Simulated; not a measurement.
# GaP (F-43m): phonons and vibrational spectra, part 3 of 4

Aim: the vibrations of GaP (F-43m), their spectra, and whether the structure is stable.

DFT PBE, scalar-relativistic, plane waves, PAW; PAW set soft_1.

So far, gap on the k-mesh (eV): 1.58 in steps 2, 3, 4 and 6. The relaxed cell has a = 5.507 Å (conventional setting).

## (7) Phonons on a q mesh

Stability and thermal properties need the whole zone. Linear response on a 4×4×4 q mesh gives force constants as far as a supercell of that size would, and the tensors from the zone-centre run are typed in so that the long-range dipole term is interpolated apart.

File input.yaml:

```yaml
crystal:
  lattice:
    - [0.0, 2.7532599317, 2.7532599317]
    - [2.7532599317, 0.0, 2.7532599317]
    - [2.7532599317, 2.7532599317, 0.0]
  atoms:
    - { symbol: Ga, position: [0.0, 0.0, 0.0] }
    - { symbol: P, position: [0.25, 0.25, 0.25] }
kpoints:
  mp_grid: { grid: [12, 12, 12] }
hamiltonian:
  xc: pbe
  pseudopotentials: { kind: paw, paw: { folder: soft_1 } }
scf:
  occupations: { method: fixed }
output:
  eigenvalues: true
phonons:
  method: dfpt
  qmesh: [4, 4, 4]
  temperatures: { t_max: 1000, t_step: 50 }
  qpath:
    path:
      - [[0.0, 0.0, 0.0], [-0.5, -0.5, 0.0], [-0.375, -0.375, 0.25]]
      - [[-0.375, 0.0, 0.375], [0.0, 0.0, 0.0], [0.0, 0.0, 0.5], [-0.5, -0.25, 0.25], [-0.5, -0.5, 0.0]]
    npoints: 10
  non_analytic_term:
    high_frequency_dielectric_tensor: [[10.619, 0.0, 0.0], [0.0, 10.619, 0.0], [0.0, 0.0, 10.619]]
    born_effective_charges:
      - { species: Ga, tensor: [[2.1961, 0.0, 0.0], [0.0, 2.1961, 0.0], [0.0, 0.0, 2.1961]] }
      - { species: P, tensor: [[-2.1961, 0.0, 0.0], [0.0, -2.1961, 0.0], [0.0, 0.0, -2.1961]] }
    source: "zone-centre run at this cell"
```

Launch:

```
dft run input.yaml --threads 4 --pin off --max-ram 10240MiB --backend cpu --events-out ev --progress --plain --runs-dir out
```

Numbers of over 12 decimals in the logs are rounded to 6 here.

What it wrote:

```text
Warning: phonons: the dynamical matrix that this run interpolates holds no multipole term above the dipole-dipole one, and a site of this crystal is no centre of inversion, so its interpolated transverse optical and acoustic branches and sound speeds can stay off near Gamma, and the density of states and the thermodynamics with them. What a run solves at a wave vector of phonons.qpoints, Gamma apart, where the deck admits one, is free of this, and under fd what a larger phonons.supercell samples
[...]
Crystal: 2 atoms, lattice volume = 41.742 Å³
Basis set: ecut = 420 eV, 869 PW (Γ), exchange–correlation on 54×54×54 points (8 copies of the dense FFT grid, shifted against one another)
Bands: 13, of which v1, the nominal top of the filled ones, is band 9 counted from 1 (8 counted from 0)
Symmetry: 24 space group operations
k-points: 72 of 1728 (time reversal used)
[...]
SCF iter   1: F=—  HF=-4539.704152 eV  |F-HF|=—  |Δ(HF+E_count)|=         —  Δρ=4.52e-2  dr2=6.80e-1  ethr=3.10e-3  ⟨swp⟩=5.0  Hψ=5056  notcnv=0  defer=129
[...]
SCF iter   9: F=-4539.564940 eV  HF=-4539.564940 eV  |F-HF|=1.82e-12  |Δ(HF+E_count)|=  4.00e-11  Δρ=6.72e-8  dr2=9.88e-13  ethr=1.00e-12  ⟨swp⟩=8.9  Hψ=6294  notcnv=0
SCF 1 converged in 9 iterations: F = -4539.564940 eV  dr2 = 9.88e-13
[...]
DFPT response loops at q = (0, 0, 0) (fractional): preconditioner auto → none (the input reference at scf.mixing.eps_inf says where Resta's filter doesn't serve); β = 0.50; Broyden in place of MSR1
[...]
SCF converged after 9 iterations
Free energy (F): -4539.564940 eV
[...]
Internal energy: -4539.564940 eV  (E = F + TS)
E sigma→0 (E₀):  -4539.564940 eV
Fermi energy:    6.690327 eV
[...]
--- Band table (eV; the first three rows and the last of 72) ---
  k-point 0: bands = [... 5 lower, -5.5743, 6.6903, 6.6903, 6.6903, 8.2684, 10.5840, 10.5840, 10.5840]
  k-point 1: bands = [... 5 lower, -5.4873, 5.7805, 6.5856, 6.5856, 8.8024, 10.7467, 10.7467, 10.7569]
  k-point 2: bands = [... 5 lower, -5.2323, 4.3270, 6.3369, 6.3369, 8.9688, 11.1127, 11.1127, 11.6106]
  k-point 71: bands = [... 5 lower, -2.6672, 0.2760, 3.2593, 3.4170, 11.3851, 11.4205, 12.7038, 12.8426]
--- Phonons (Γ-DFPT): 2 representative perturbations + reference (Σ response iterations 6) ---
  ASR residual: 8.397e-5 → 0.000e0 eV/Å²; symmetrization residual: 6.096e-7 eV/Å²
  ASR residual per site (eV/Å²): 8.40e-5 1.92e-5
  Γ frequencies (cm⁻¹): 0.00 0.00 0.00 344.61 344.61 344.61
--- Phonons (arbitrary-q DFPT): 8 irreducible q on the 4×4×4 mesh ---
  q = [0.0000, 0.0000, 0.0000] (star 1, of the zone-centre solve; hermiticity 1.30e-7, symmetrization 5.19e-12): -0.00 -0.00 0.00 344.61 344.61 344.61
  q = [0.0000, 0.0000, 0.2500] (star 8, 2 solved perturbations on 936 of 1728 k-point pairs; hermiticity 1.50e-7, symmetrization 2.64e-12): 65.89 65.89 154.12 341.74 341.74 368.14
[...]
q = [0.0000, 0.2500, 0.2500] (star 6, 4 solved perturbations in 1608 linear systems a pass and spin channel, the states on 510 of 1728 k-point pairs; hermiticity 6.27e-7, symmetrization 2.11e-13): 87.48 87.48 158.66 339.81 339.81 369.96
[...]
sum rule: each row above includes the acoustic sum rule's correction from the zone centre's row sums; it moved no ω² by more than (0.57 cm⁻¹)²
  mesh force constants: q→R imaginary residual 1.71e-18; ASR residual 8.397e-5 → 0.000e0 eV/Å²; symmetrization residual 5.329e-15 eV/Å²
  interpolated dispersion: 63 rows × 6 modes
  density of states and harmonic sums: on the 20×20×20 q-mesh, interpolated from the force constants of a 4×4×4 supercell (with the dipole–dipole term of supplied tensors)
  largest difference from the sums on the solved wave vectors: F 1.04e-2 eV, S 1.44e-5 and C_V 4.00e-6 eV/K
  zero-point energy: 0.088781 eV/cell   skipped modes (ω ≤ 0): 3   left out of the sums: 6.25e-5 of the cell's modes: C_V's classical limit lies that fraction below 3 k_B per atom; for a crystal, a wire or a layer, F and S can be off by more, and a phonons.interpolated_qmesh denser along its periods is the remedy for the sampling
```

Elapsed: 2 min, on 4 threads of Intel Xeon Platinum 8488C (Sapphire Rapids), shared host; peak memory 2.3 GiB.

This step gave:

```
sum-rule residual before enforcement                       : 8.40e-5 eV/Å²
lowest frequency on the path                               : 0 cm⁻¹
highest frequency on the path or at a solved wavevector    : 379.1 cm⁻¹
mean frequency                                             : 238.7 cm⁻¹
Debye temperature (second moment)                          : 491 K
logarithmic mean frequency                                 : 205.8 cm⁻¹
lowest mode on the q mesh (acoustic modes at Γ apart)      : 65.89 cm⁻¹
zero-point energy per atom                                 : 44.39 meV
heat capacity at 300 K                                     : 21.98 J/(mol atoms K)
vibrational entropy at 300 K                               : 26.85 J/(mol atoms K)
edges of the widest gap between branches, on path and mesh : 241.2, 311.4 cm⁻¹
```

Frequencies (cm⁻¹) solved at each irreducible wavevector; negative means imaginary. Frequencies by wavevector, by row:

| q in reciprocal lattice units | star | mode 1 | mode 2 | mode 3 | mode 4 | mode 5 | mode 6 |
| --- | --- | --- | --- | --- | --- | --- | --- |
| 0 0 0 | 1 | 0 | 0 | 0 | 344.6 | 344.6 | 344.6 |
| 0 0 0.25 | 8 | 65.9 | 65.9 | 154.1 | 341.7 | 341.7 | 368.1 |
| 0 0 -0.5 | 4 | 80.2 | 80.2 | 224.3 | 341.7 | 341.7 | 351.6 |
| 0 0.25 0.25 | 6 | 87.5 | 87.5 | 158.7 | 339.8 | 339.8 | 370 |
| 0 0.25 -0.5 | 24 | 97.9 | 126 | 204.5 | 326.4 | 339.7 | 368.4 |
| 0 0.25 -0.25 | 12 | 92.9 | 125.5 | 184.3 | 327.7 | 338.1 | 371.9 |
| 0 -0.5 -0.5 | 3 | 101.7 | 101.7 | 241.2 | 341.2 | 341.2 | 348.6 |
| 0.25 -0.5 -0.25 | 6 | 118.8 | 138.6 | 207.1 | 311.4 | 343.1 | 372.6 |

Interpolated from a 4×4×4 q mesh, with the LO-TO term (at Γ the limit along the path; where Γ stands inside the path, tables give the limit on arrival). The phonon branches at the labelled points (cm⁻¹):

| point | branch 1 | branch 2 | branch 3 | branch 4 | branch 5 | branch 6 |
| --- | --- | --- | --- | --- | --- | --- |
| Γ | 0 | 0 | 0 | 345 | 345 | 379 |
| halfway | 88 | 88 | 159 | 340 | 340 | 370 |
| X | 102 | 102 | 241 | 341 | 341 | 349 |
| halfway | 103 | 113 | 234 | 329 | 340 | 361 |
| U | 105 | 128 | 217 | 319 | 339 | 372 |
| jump to K | 105 | 128 | 217 | 319 | 339 | 372 |
| halfway | 77 | 108 | 158 | 340 | 340 | 367 |
| Γ | 0 | 0 | 0 | 345 | 345 | 379 |
| halfway | 66 | 66 | 154 | 342 | 342 | 368 |
| L | 80 | 80 | 224 | 342 | 342 | 352 |
| halfway | 101 | 122 | 206 | 322 | 340 | 370 |
| W | 119 | 139 | 207 | 311 | 343 | 373 |
| halfway | 110 | 118 | 227 | 322 | 342 | 365 |
| X | 102 | 102 | 241 | 341 | 341 | 349 |

The phonon branches as a text plot (rows in cm⁻¹):

```
    371 |********       **********************      **********
    355 |        *******                      ******          ***
    340 |********************************************************
    324 |              ********                     ****     **
    308 |                                               *****
    292 |
    276 |
    261 |
    245 |            **                                        **
    229 |         ***  **                        **          **
    213 |        *       ***                   **  ****  ****
    197 |                   *                 *        **
    182 |       *            ***             *
    166 |      *                *
    150 |                                   *
    134 |    **           *****  *         *           ******
    118 |              ***     *                     ** *******
    103 |   *   *************** * **      *         * **      ***
     87 |      *               * *             *******
     71 |  * **                 *****    *  ***
     55 |   *                     ***      *
     39 | **                        **  * *
     24 | *                          *  **
      8 |*                            **
         Γ           X  U|K            Γ         L        W     X
```

Tetrahedra on a 20×20×20 mesh, mean over bins of 5 cm-1. Interpolated from a 4×4×4 q mesh. The phonon density of states by wavenumber; read off at these points:

| wavenumber (cm⁻¹) | phonon density of states (1/cm⁻¹/cell) |
| --- | --- |
| 2 | 0 |
| 12 | 9.0e-5 |
| 22 | 4.3e-4 |
| 32 | 0.00101 |
| 42 | 0.00188 |
| 52 | 0.00321 |
| 62 | 0.0054 |
| 72 | 0.0095 |
| 82 | 0.0254 |
| 92 | 0.0313 |
| 102 | 0.0542 |
| 112 | 0.0342 |
| 122 | 0.0257 |
| 132 | 0.0222 |
| 142 | 0.00234 |
| 152 | 0.003 |
| 162 | 0.00401 |
| 172 | 0.00545 |
| 182 | 0.0077 |
| 198 | 0.0165 |
| 208 | 0.0345 |
| 218 | 0.0111 |
| 228 | 0.00398 |
| 238 | 0.00142 |
| 248 | 0 |
| 258 | 0 |
| 268 | 0 |
| 278 | 0 |
| 288 | 0 |
| 298 | 0 |
| 308 | 0 |
| 318 | 0.0282 |
| 328 | 0.0307 |
| 338 | 0.102 |
| 342 | 0.170 |
| 348 | 2.0e-5 |
| 358 | 0.00969 |
| 368 | 0.0843 |
| 378 | 0.00479 |

The partial phonon density of states has structure finer than the step of the table below, so its rows give means over 10 cm⁻¹, whole bins alone (the curve runs from -10 to 400 cm⁻¹). Peaks (cm⁻¹: height): Ga 103.4: 0.0391, 206.5: 0.0312, 340.6: 0.0373, 368.9: 0.0117; P 340.6: 0.128, 368.9: 0.0611.

Phonopy on the run's constants, 17x17x17 mesh, Gaussian sigma 2.9 cm-1. Interpolated from a 4×4×4 q mesh. The partial phonon density of states by wavenumber; means over each step; values in 1/cm⁻¹/cell:

| wavenumber (cm⁻¹) | Ga | P |
| --- | --- | --- |
| 0 | 3.8e-5 | 1.9e-5 |
| 10 | 3.5e-5 | 1.3e-5 |
| 20 | 3.1e-4 | 1.4e-4 |
| 30 | 4.7e-4 | 2.0e-4 |
| 40 | 0.00145 | 6.1e-4 |
| 50 | 0.00195 | 7.8e-4 |
| 60 | 0.00345 | 0.00133 |
| 70 | 0.00656 | 0.00238 |
| 80 | 0.0147 | 0.00493 |
| 90 | 0.0229 | 0.00700 |
| 100 | 0.0341 | 0.00901 |
| 110 | 0.0317 | 0.00741 |
| 120 | 0.0229 | 0.00499 |
| 130 | 0.0200 | 0.00399 |
| 140 | 0.00464 | 0.00112 |
| 150 | 0.00214 | 6.3e-4 |
| 160 | 0.00293 | 7.7e-4 |
| 170 | 0.00422 | 9.6e-4 |
| 180 | 0.00609 | 0.00115 |
| 190 | 0.00965 | 0.00133 |
| 200 | 0.0212 | 0.00157 |
| 210 | 0.0231 | 0.00107 |
| 220 | 0.00911 | 3.4e-4 |
| 230 | 0.00356 | 9.2e-5 |
| 240 | 9.9e-4 | 1.2e-5 |
| 250 | 1.7e-5 | 0 |
| 260 | 0 | 0 |
| 270 | 0 | 0 |
| 280 | 0 | 0 |
| 290 | 0 | 0 |
| 300 | 2.5e-7 | 2.2e-5 |
| 310 | 1.4e-4 | 0.00545 |
| 320 | 0.00162 | 0.0260 |
| 330 | 0.00522 | 0.0308 |
| 340 | 0.0260 | 0.0906 |
| 350 | 0.00350 | 0.0125 |
| 360 | 0.00395 | 0.0238 |
| 370 | 0.00973 | 0.0509 |
| 380 | 0.00170 | 0.00789 |
| 390 | 3.8e-6 | 1.3e-5 |

Second derivatives of the energy by pair, one row for each kind of neighbour of each atom listed. Each entry sums the pair over the periodic images of the supercell that the q mesh stands for, and in a polar crystal it holds the long-range dipole part too. Force constants by pair, by row:

| atom | neighbour | distance (Å) | third of the trace (eV/Å²) | along the pair's line (eV/Å²) |
| --- | --- | --- | --- | --- |
| Ga1 | itself | 0 | 9.754 | – |
| Ga1 | P | 2.384 | -2.431 | -5.75 |
| Ga1 | Ga | 3.894 | 0.0283 | -0.5488 |
| Ga1 | P | 4.566 | 0.0042 | 0.092 |
| Ga1 | Ga | 5.507 | -0.0181 | -0.059 |
| Ga1 | P | 6.001 | -0.0065 | 0.1434 |
| Ga1 | Ga | 6.744 | -0.0289 | -0.08 |
| Ga1 | P | 7.153 | 0.0122 | 0.0257 |
| Ga1 | P | 7.153 | 0.0085 | 0.024 |
| P2 | itself | 0 | 11.56 | – |
| P2 | Ga | 2.384 | -2.431 | -5.75 |
| P2 | P | 3.894 | -0.1393 | -0.592 |
| P2 | Ga | 4.566 | 0.0042 | 0.092 |
| P2 | P | 5.507 | -0.0055 | -0.0239 |
| P2 | Ga | 6.001 | -0.0065 | 0.1434 |
| P2 | P | 6.744 | -0.0073 | -0.0301 |
| P2 | Ga | 7.153 | 0.0122 | 0.0257 |
| P2 | Ga | 7.153 | 0.0085 | 0.024 |

Harmonic thermodynamic functions per atom, from the density of states. Interpolated from a 4×4×4 q mesh. Thermodynamic functions, by row:

| T (K) | F_vib (meV/atom) | S (J/mol-atom/K) | C_V (J/mol-atom/K) |
| --- | --- | --- | --- |
| 0 | 44.39 | 0 | 0 |
| 50 | 44.07 | 2.264 | 4.972 |
| 100 | 41.5 | 7.773 | 11.43 |
| 200 | 27.73 | 18.47 | 19.11 |
| 300 | 4.05 | 26.85 | 21.98 |
| 400 | -27.28 | 33.36 | 23.19 |
| 500 | -64.66 | 38.6 | 23.79 |
| 600 | -107 | 42.98 | 24.13 |
| 700 | -153.5 | 46.71 | 24.34 |
| 800 | -203.7 | 49.97 | 24.48 |
| 900 | -257 | 52.86 | 24.58 |
| 1000 | -313.1 | 55.45 | 24.64 |

Harmonic mean-square displacement, third of the trace. Interpolated from a 4×4×4 q mesh. Mean square displacements, by row:

| T (K) | Ga1 U_eq (Å²) | P2 U_eq (Å²) |
| --- | --- | --- |
| 0 | 0.00183 | 0.00225 |
| 100 | 0.00298 | 0.00308 |
| 300 | 0.00757 | 0.00664 |
| 600 | 0.01486 | 0.01265 |

Symmetry leaves 8 wavevectors to solve. The lowest mode among them, the acoustic zeros apart, lies at q = (0, 0, 0.25) and is real, 65.9 cm⁻¹.

(Continued in part 4 of 4.)

[Logs are printed without paths, hosts, clocks, repeated set-up lines and the standing remarks that a program may print on its own settings, such as how far it seeks lower states.]

[Hosts, paths, dates, database ids (printed as entryN), source tags and the programs' standing remarks are cut or masked in the printed files.]
